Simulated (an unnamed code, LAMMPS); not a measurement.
**Glassy 33Al2O3-67P2O5 (mol %) (57 atoms) in motion**

Aim: follow glassy 33Al2O3-67P2O5 (mol %) (57 atoms) for a short time with forces from DFT, then look at structure and electrons in the last frame.

Calculated with the unnamed code; Kohn-Sham DFT, PBE, PAW (set soft_2), plane waves.

This is a report of a sequence of runs, with most program output left out.

## (1) Starting point

The cell holds 57 atoms: 6 Al, 12 P and 39 O. Its edges and angles: a = 9.258 Å, b = 9.258 Å, c = 9.258 Å, α = 90.0°, β = 90.0°, γ = 90.0°. 57 atoms (6 Al, 12 P, 39 O) placed at random at 2.5 g/cm³, melted at 4000 K for 10 ps at fixed volume with the Morse and Coulomb pair potential with partial charges (Pedone, Malavasi, Menziani, Cormack and Segre, J. Phys. Chem. B 110, 11780 (2006)). Quenched from 4000 K to 300 K at 60 K/ps and fixed volume, held 10 ps at zero pressure.

Before any run, some limits are plain. The quench rate of 60 K/ps far exceeds what a furnace or splat quench reaches, so expect more defects and frozen-in strain than in a real sample. The starting topology of bonds comes from the classical model. Sampling is at Γ alone, for a cell whose shortest periodic width is 9 Å.

## (2) Making the structure

A classical potential makes the cell.

This step: classical MD, Morse and Coulomb pair potential with partial charges (Pedone, Malavasi, Menziani, Cormack and Segre, J. Phys. Chem. B 110, 11780 (2006)) (LAMMPS 22 Jul 2025 - Update 4).

Input file in.lmp:

```
# melt-quench of Al6P12O39
units metal
atom_style charge
boundary p p p
region box block 0 9.1550 0 9.1550 0 9.1550
create_box 3 box
mass 1 26.9815   # Al
mass 2 30.9738   # P
mass 3 15.9990   # O
create_atoms 1 random 6 666393 NULL overlap 1.5 maxtry 2000
create_atoms 2 random 12 666400 NULL overlap 1.5 maxtry 2000
create_atoms 3 random 39 666407 NULL overlap 1.5 maxtry 2000
pair_style hybrid/overlay pedone 5.5 coul/long 8.0
pair_coeff * * coul/long
pair_coeff 1 3 pedone 0.361581 1.900442 2.164818 0.9   # Al-O
pair_coeff 2 3 pedone 0.831326 2.585833 1.800790 1   # P-O
pair_coeff 3 3 pedone 0.042395 1.379316 3.618701 22   # O-O
set type 1 charge 1.8
set type 2 charge 3
set type 3 charge -1.2
kspace_style pppm 1.0e-4
neigh_modify delay 0 every 1 check yes
thermo_style custom step time temp pe press density
thermo_modify norm yes
timestep 0.002
thermo 100
min_style cg
minimize 1e-4 1e-4 200 2000
reset_timestep 0
velocity all create 4000 666394 mom yes dist gaussian
fix lim all nve/limit 0.05
fix lan all langevin 4000 4000 0.2 666395 zero yes
thermo 500
run 1000 post no
# [... 7 lines left out ...]
fix md all nvt temp 4000 300 0.2
run 30833 post no
unfix md
thermo 1666
fix md all npt temp 300 300 0.2 iso 0 0 2
run 5000 post no
unfix md
write_dump all custom glass.dump id type xs ys zs modify sort id
```

Started as:

```sh
$ lmp -in in.lmp -log none -nocite
```

## (3) Dynamics started at 900 K

Without a thermostat the total energy must stay constant, which tests forces and time step. The time step is 1.0 fs.

Input file input.yaml:

```yaml
crystal:
  lattice:
    - [9.2584, 0.0, 0.0]
    - [0.0, 9.2584, 0.0]
    - [0.0, 0.0, 9.2584]
  atoms:
    - { symbol: Al, position: [0.39835, 0.40067, 0.16784] }
    - { symbol: Al, position: [0.024, 0.75179, 0.173] }
    - { symbol: Al, position: [0.63479, 0.67704, 0.41655] }
    - { symbol: Al, position: [0.17798, 0.5343, 0.67646] }
    - { symbol: Al, position: [0.33648, 0.9697, 0.92638] }
    - { symbol: Al, position: [0.8689, 0.1274, 0.88945] }
    - { symbol: P, position: [0.24822, 0.05187, 0.57617] }
    - { symbol: P, position: [0.9577, 0.80124, 0.84924] }
[... 45 atom lines left out ...]
    - { symbol: O, position: [0.74826, 0.43294, 0.75365] }
    - { symbol: O, position: [0.09395, 0.12198, 0.56246] }
    - { symbol: O, position: [0.105, 0.14517, 0.24808] }
    - { symbol: O, position: [0.26428, 0.9129, 0.48151] }
kpoints:
  mp_grid: { grid: [1, 1, 1] }
hamiltonian:
  xc: pbe
scf:
  occupations: { method: fermi_dirac, width: 0.078 }
output:
  forces: true
  stress: true
md:
  timestep: 1.0
  n_steps: 200
  ensemble: nve
  temperature: 900
  initial_velocities: maxwell_boltzmann
  seed: 8040
```

Started as:

```sh
$ dft run input.yaml --threads 4 --pin off --max-ram 8192MiB --backend cpu --events-out ev --progress --plain --runs-dir out
```

Run time: 8.9 min. Hardware: 4 threads of Arm Neoverse V1, shared host; peak memory 0.86 GiB.

The program notes that the SCF threshold is loose for the stress and it switched symmetry off.

The trajectory, sampled:

| time (fs) | T (K) | potential (meV/atom) | conserved (meV/atom) |
| --- | --- | --- | --- |
| 0.0 | 900 | 0.0 | 0.00 |
| 13.0 | 908 | -1.1 | -0.03 |
| 27.0 | 707 | 24.5 | 0.02 |
| 40.0 | 770 | 16.6 | 0.02 |
| 53.0 | 759 | 18.0 | 0.05 |
| 67.0 | 870 | 3.8 | 0.01 |
| 80.0 | 889 | 1.4 | 0.06 |
| 93.0 | 909 | -1.1 | 0.05 |
| 107.0 | 1054 | -19.6 | -0.01 |
| 120.0 | 996 | -12.2 | 0.02 |
| 133.0 | 891 | 1.2 | 0.09 |
| 147.0 | 1111 | -26.7 | 0.05 |
| 160.0 | 1143 | -30.9 | 0.03 |
| 173.0 | 1157 | -32.7 | 0.00 |
| 187.0 | 1043 | -18.2 | 0.00 |
| 200.0 | 1182 | -35.8 | -0.05 |

Mean square displacement from the first frame to the last: Al 0.32 Å², P 0.46 Å², O 0.59 Å².

The mean square displacement by time lag:

| time lag (fs) | Al (Å²) | O (Å²) | P (Å²) |
| --- | --- | --- | --- |
| 1.0 | 8.7e-5 | 1.4e-4 | 7.4e-5 |
| 5.0 | 0.00216 | 0.00351 | 0.00180 |
| 9.0 | 0.00680 | 0.0108 | 0.00550 |
| 13.0 | 0.0136 | 0.0211 | 0.0105 |
| 21.0 | 0.0310 | 0.0466 | 0.0224 |
| 25.0 | 0.0404 | 0.0609 | 0.0286 |
| 29.0 | 0.0497 | 0.0759 | 0.0351 |
| 34.0 | 0.0607 | 0.0958 | 0.0436 |
| 38.0 | 0.0688 | 0.112 | 0.0506 |
| 42.0 | 0.0763 | 0.128 | 0.0577 |
| 46.0 | 0.0834 | 0.144 | 0.0650 |
| 54.0 | 0.0966 | 0.173 | 0.0812 |
| 58.0 | 0.103 | 0.187 | 0.0905 |
| 62.0 | 0.109 | 0.202 | 0.101 |
| 67.0 | 0.116 | 0.220 | 0.115 |
| 71.0 | 0.122 | 0.234 | 0.126 |
| 75.0 | 0.127 | 0.248 | 0.138 |
| 79.0 | 0.132 | 0.262 | 0.150 |
| 87.0 | 0.142 | 0.287 | 0.175 |
| 91.0 | 0.148 | 0.300 | 0.188 |
| 95.0 | 0.154 | 0.313 | 0.200 |
| 100.0 | 0.163 | 0.329 | 0.216 |

Over the second half of 200 fs the temperature averages 1056 K with swings of 80 K r.m.s. The conserved energy stays within 0.18 meV/atom, peak to peak. From first frame to last O has the largest mean square displacement, 0.59 Å² at the end; the farthest move is 1.53 Å. The mean temperature of 1056 K lies well off the 900 K of the input: without a thermostat, the energy that the start releases heats the cell. The count of bonds goes from 72 in the first frame to 75 in the last, by one set of cutoffs: 1 pairs passed out of them and 4 came within. The run spans 0.20 ps, too short for its means to be equilibrium values.

## (4) Structure statistics late in the run

The g(r) is a mean over the second half; what follows it is taken at the last frame.

Density 2.42 g/cm³, 13.92 Å³ an atom.

Mean of 14 frames. g(r), total and by pair (bins of 0.2 Å):

| r (Å) | total | O-O | O-P | O-Al | P-P | P-Al | Al-Al |
| --- | --- | --- | --- | --- | --- | --- | --- |
| 1.40 | 0.81 | 0.00 | 2.81 | 0.00 | 0.00 | 0.00 | 0.00 |
| 1.60 | 2.97 | 0.00 | 9.74 | 1.08 | 0.00 | 0.00 | 0.00 |
| 1.80 | 1.23 | 0.00 | 0.58 | 7.43 | 0.00 | 0.00 | 0.00 |
| 2.00 | 0.34 | 0.00 | 0.10 | 2.17 | 0.00 | 0.00 | 0.00 |
| 2.20 | 0.06 | 0.09 | 0.01 | 0.10 | 0.00 | 0.00 | 0.00 |
| 2.40 | 0.95 | 1.99 | 0.02 | 0.08 | 0.00 | 0.00 | 0.00 |
| 2.60 | 1.58 | 3.33 | 0.06 | 0.06 | 0.09 | 0.00 | 0.00 |
| 2.80 | 0.75 | 1.29 | 0.21 | 0.02 | 1.07 | 0.66 | 0.00 |
| 3.00 | 0.78 | 0.93 | 0.34 | 0.20 | 1.37 | 3.52 | 0.00 |
| 3.20 | 0.86 | 0.62 | 0.67 | 0.44 | 1.55 | 5.46 | 0.00 |
| 3.40 | 0.76 | 0.69 | 0.80 | 0.70 | 0.24 | 2.07 | 0.00 |
| 3.60 | 0.85 | 0.72 | 1.09 | 1.27 | 0.14 | 0.29 | 0.00 |
| 3.80 | 0.96 | 0.62 | 1.48 | 1.44 | 0.52 | 0.11 | 0.00 |
| 4.00 | 1.16 | 0.64 | 1.79 | 2.00 | 0.59 | 0.46 | 0.38 |
| 4.20 | 1.08 | 0.78 | 1.32 | 1.86 | 0.86 | 0.30 | 1.77 |
| 4.40 | 1.01 | 0.95 | 1.06 | 1.23 | 0.68 | 0.43 | 2.98 |

Bonds by pair of elements; cutoffs follow the first minimum of g(r), held within bounds set by covalent radii, and pairs that aren't listed don't count as bonded:

| pair A-B | cutoff (Å) | bonds | mean length (Å) | spread (Å) | shortest (Å) | B about A | A about B |
| --- | --- | --- | --- | --- | --- | --- | --- |
| O-P | 2.11 | 48 | 1.57 | 0.076 | 1.41 | 1.23 | 4 |
| O-Al | 2.27 | 27 | 1.87 | 0.092 | 1.70 | 0.692 | 4.5 |

How many atoms have how many bonded neighbours:

| element | mean | 1 | 2 | 4 | 5 |
| --- | --- | --- | --- | --- | --- |
| Al | 4.5 | 0 | 0 | 3 | 3 |
| O | 1.92 | 3 | 36 | 0 | 0 |
| P | 4 | 0 | 0 | 12 | 0 |

Bond angles (no mean is given where the spread exceeds 20°):

| angle | count | mean (°) | spread (°) |
| --- | --- | --- | --- |
| O-P-O | 72 | 109 | 8.5 |
| O-Al-O | 48 | - | - |
| Al-O-P | 27 | 138 | 14.3 |
| P-O-P | 9 | 138 | 15.2 |

Oxygen atoms by the number of network formers (Si, P, Ge, B, Al, As, Ga) bound to them:

| network formers bound to O | O atoms | per cent |
| --- | --- | --- |
| 0 | 0 | 0 |
| 1 | 3 | 7.7 |
| 2 | 36 | 92.3 |

Network units: each former by its oxygen neighbours and how many of them bridge to another former:

| former | O neighbours | bridging O | atoms |
| --- | --- | --- | --- |
| P | 4 | 3 | 3 |
| P | 4 | 4 | 9 |
| Al | 4 | 4 | 3 |
| Al | 5 | 5 | 3 |

Bond length by coordination (bonds to H left out):

| element | coordination | atoms | mean bond length (Å) |
| --- | --- | --- | --- |
| Al | 4 | 3 | 1.82 |
| Al | 5 | 3 | 1.90 |
| O | 1 | 3 | 1.46 |
| O | 2 | 36 | 1.69 |

Rings of the network by King's shortest-path rule, up to 12 atoms, one path for each pair of neighbours; H, halogens, alkali and alkaline-earth atoms are left out, and the last column divides by all other atoms, bonded or not:

| ring size (atoms) | rings | per network atom |
| --- | --- | --- |
| 6 | 2 | 0.035 |
| 8 | 3 | 0.053 |
| 10 | 6 | 0.105 |
| 12 | 9 | 0.158 |

For some of the pairs, g(r) has its first main peak near 2.6 Å (O-O), 1.6 Å (O-P), 1.8 Å (O-Al) and 3.1 Å (P-Al). By these cutoffs 50 % of Al atoms have 4 and as many 5, 92 % of O atoms have 2 and all P atoms have 4 bonded neighbours. The O-P-O angle averages 109° with a spread of 8°. 92 % of the oxygens bridge two formers (P and Al) and 8 % are non-bridging. The commonest P unit has 4 oxygens, 4 of them shared with other formers (9 of 12 atoms). Rings of 12 atoms are the most common (45 % of those counted); sizes run from 6 to 12, where the search stops.

## (5) Single point at the last frame

The last frame is solved once more, with the analyses that the dynamics left out.

Input file input.yaml:

```yaml
crystal:
  lattice:
    - [9.2584, 0.0, 0.0]
    - [0.0, 9.2584, 0.0]
    - [0.0, 0.0, 9.2584]
  atoms:
    - { symbol: Al, position: [0.41595, 0.34794, 0.09705] }
    - { symbol: Al, position: [0.02472, 0.72396, 0.20302] }
    - { symbol: Al, position: [0.5857, 0.62864, 0.44459] }
    - { symbol: Al, position: [0.15025, 0.59881, 0.65397] }
    - { symbol: Al, position: [0.33419, 0.97773, 0.89177] }
    - { symbol: Al, position: [0.86952, 0.11511, 0.8912] }
    - { symbol: P, position: [0.26885, 0.09297, 0.56929] }
    - { symbol: P, position: [0.99437, 0.78859, 0.88613] }
[... 45 atom lines left out ...]
    - { symbol: O, position: [0.77145, 0.44419, 0.81345] }
    - { symbol: O, position: [0.09785, 0.11453, 0.58806] }
    - { symbol: O, position: [0.0733, 0.14978, 0.17533] }
    - { symbol: O, position: [0.29591, 0.98039, 0.43885] }
kpoints:
  mp_grid: { grid: [1, 1, 1] }
hamiltonian:
  xc: pbe
scf:
  occupations: { method: fixed }
output:
  forces: true
  stress: true
  populations: true
  dos:
    method: { smearing: { sigma: 0.08 } }
    de: 0.1
    projected: { site_lists: { Al: [Al], O: [O], P: [P] } }
  eigenvalues: true
  write_density: true
  write_potential: true
  volumetric_format: npy
```

Run time: 6.9 s. Hardware: 4 threads; peak memory 0.82 GiB.

The program notes that the exchange-correlation potential is rough where the density is thin.

Read from the output:

| Property | Result |
| --- | --- |
| free energy | -34452.4082 eV |
| free energy per atom | -604.4282 eV/atom |
| SCF cycles | 9 |
| pressure | -1.967 GPa |
| r.m.s. force component | 1.243 eV/Å |
| longest force | 4.967 eV/Å |
| Fermi energy | 3.584 eV |
| gap (highest filled to lowest empty level) | 2.714 eV |
| spilling of the projection | 0.01615 |

Neighbours are counted within 2.11 Å (O-P), 2.27 Å (O-Al), the cutoffs taken from the dynamics.

Length of the force by element and coordination:

| element | coordination | atoms | mean length of the force (eV/Å) | spread | least | most |
| --- | --- | --- | --- | --- | --- | --- |
| Al | all | 6 | 1.62 | 0.640 | 0.531 | 2.38 |
| Al | 4 | 3 | 1.98 | 0.529 | 1.23 | 2.38 |
| Al | 5 | 3 | 1.26 | 0.536 | 0.531 | 1.79 |
| O | all | 39 | 1.66 | 0.719 | 0.587 | 3.97 |
| O | 1 | 3 | 2.54 | 1.01 | 1.70 | 3.97 |
| O | 2 | 36 | 1.59 | 0.636 | 0.587 | 3.24 |
| P | all | 12 | 2.94 | 1.10 | 1.35 | 4.97 |

Löwdin charges by element and coordination (they lack the spilled electrons, 0.088 e an atom on average):

| element | coordination | atoms | mean charge (e) | spread | least | most |
| --- | --- | --- | --- | --- | --- | --- |
| Al | all | 6 | 1.38 | 0.0297 | 1.34 | 1.42 |
| Al | 4 | 3 | 1.40 | 0.0207 | 1.37 | 1.42 |
| Al | 5 | 3 | 1.35 | 0.0081 | 1.34 | 1.36 |
| O | all | 39 | -0.753 | 0.0313 | -0.824 | -0.677 |
| O | 1 | 3 | -0.750 | 0.0304 | -0.792 | -0.721 |
| O | 2 | 36 | -0.753 | 0.0313 | -0.824 | -0.677 |
| P | all | 12 | 2.18 | 0.0426 | 2.09 | 2.23 |

Density of states as counts of states in windows of 1 eV (from the Fermi level), total and the larger projections:

| from (eV) | to (eV) | total | O p | P p | O s |
| --- | --- | --- | --- | --- | --- |
| -10 | -9 | 11.0 | 7.3 | 1.4 | 0.7 |
| -9 | -8 | 16.5 | 11.3 | 2.0 | 1.2 |
| -8 | -7 | 16.0 | 11.5 | 2.1 | 1.1 |
| -7 | -6 | 21.0 | 15.9 | 2.3 | 1.4 |
| -6 | -5 | 22.8 | 18.9 | 1.6 | 1.1 |
| -5 | -4 | 37.5 | 33.4 | 1.3 | 1.1 |
| -4 | -3 | 39.4 | 36.4 | 0.9 | 0.7 |
| -3 | -2 | 36.2 | 34.3 | 0.4 | 0.5 |
| -2 | -1 | 9.2 | 8.8 | 0.1 | 0.1 |
| -1 | 0 | 7.4 | 6.9 | 0.3 | 0.1 |
| 0 | 1 | 0.5 | 0.4 | 0.0 | 0.0 |
| 1 | 2 | 0.0 | 0.0 | 0.0 | 0.0 |
| 2 | 3 | 2.0 | 0.2 | 0.1 | 0.4 |
| 3 | 4 | 2.0 | 0.4 | 0.4 | 0.3 |
| 4 | 5 | 12.1 | 2.1 | 2.7 | 1.7 |

The curve was stored every 0.10 eV, coarse against its broadening of 0.08 eV, so these counts are rough.

With fixed occupations the program's Fermi level is the highest filled level; weight inside the gap is the broadening of levels at its edges.

Between -25 and -10 eV lie 95 more states.

The levels nearest the highest filled one (over half full), pooled over k-points and spins:

| level less the highest filled one (eV) | occupation |
| --- | --- |
| -1.78 | 2 |
| -1.45 | 2 |
| -0.864 | 2 |
| -0.811 | 2 |
| -0.481 | 2 |
| 0 | 2 |
| 2.71 | 0 |
| 3.77 | 0 |
| 4.25 | 0 |
| 4.39 | 0 |
| 4.60 | 0 |
| 4.84 | 0 |

(Continued in part 2 of 2.)

[Logs are printed without paths, hosts, clocks, repeated set-up lines and the standing remarks that a program may print on its own settings, such as how far it seeks lower states.]

[Hosts, paths, dates, database ids (printed as entryN), source tags and the programs' standing remarks are cut or masked in the printed files.]
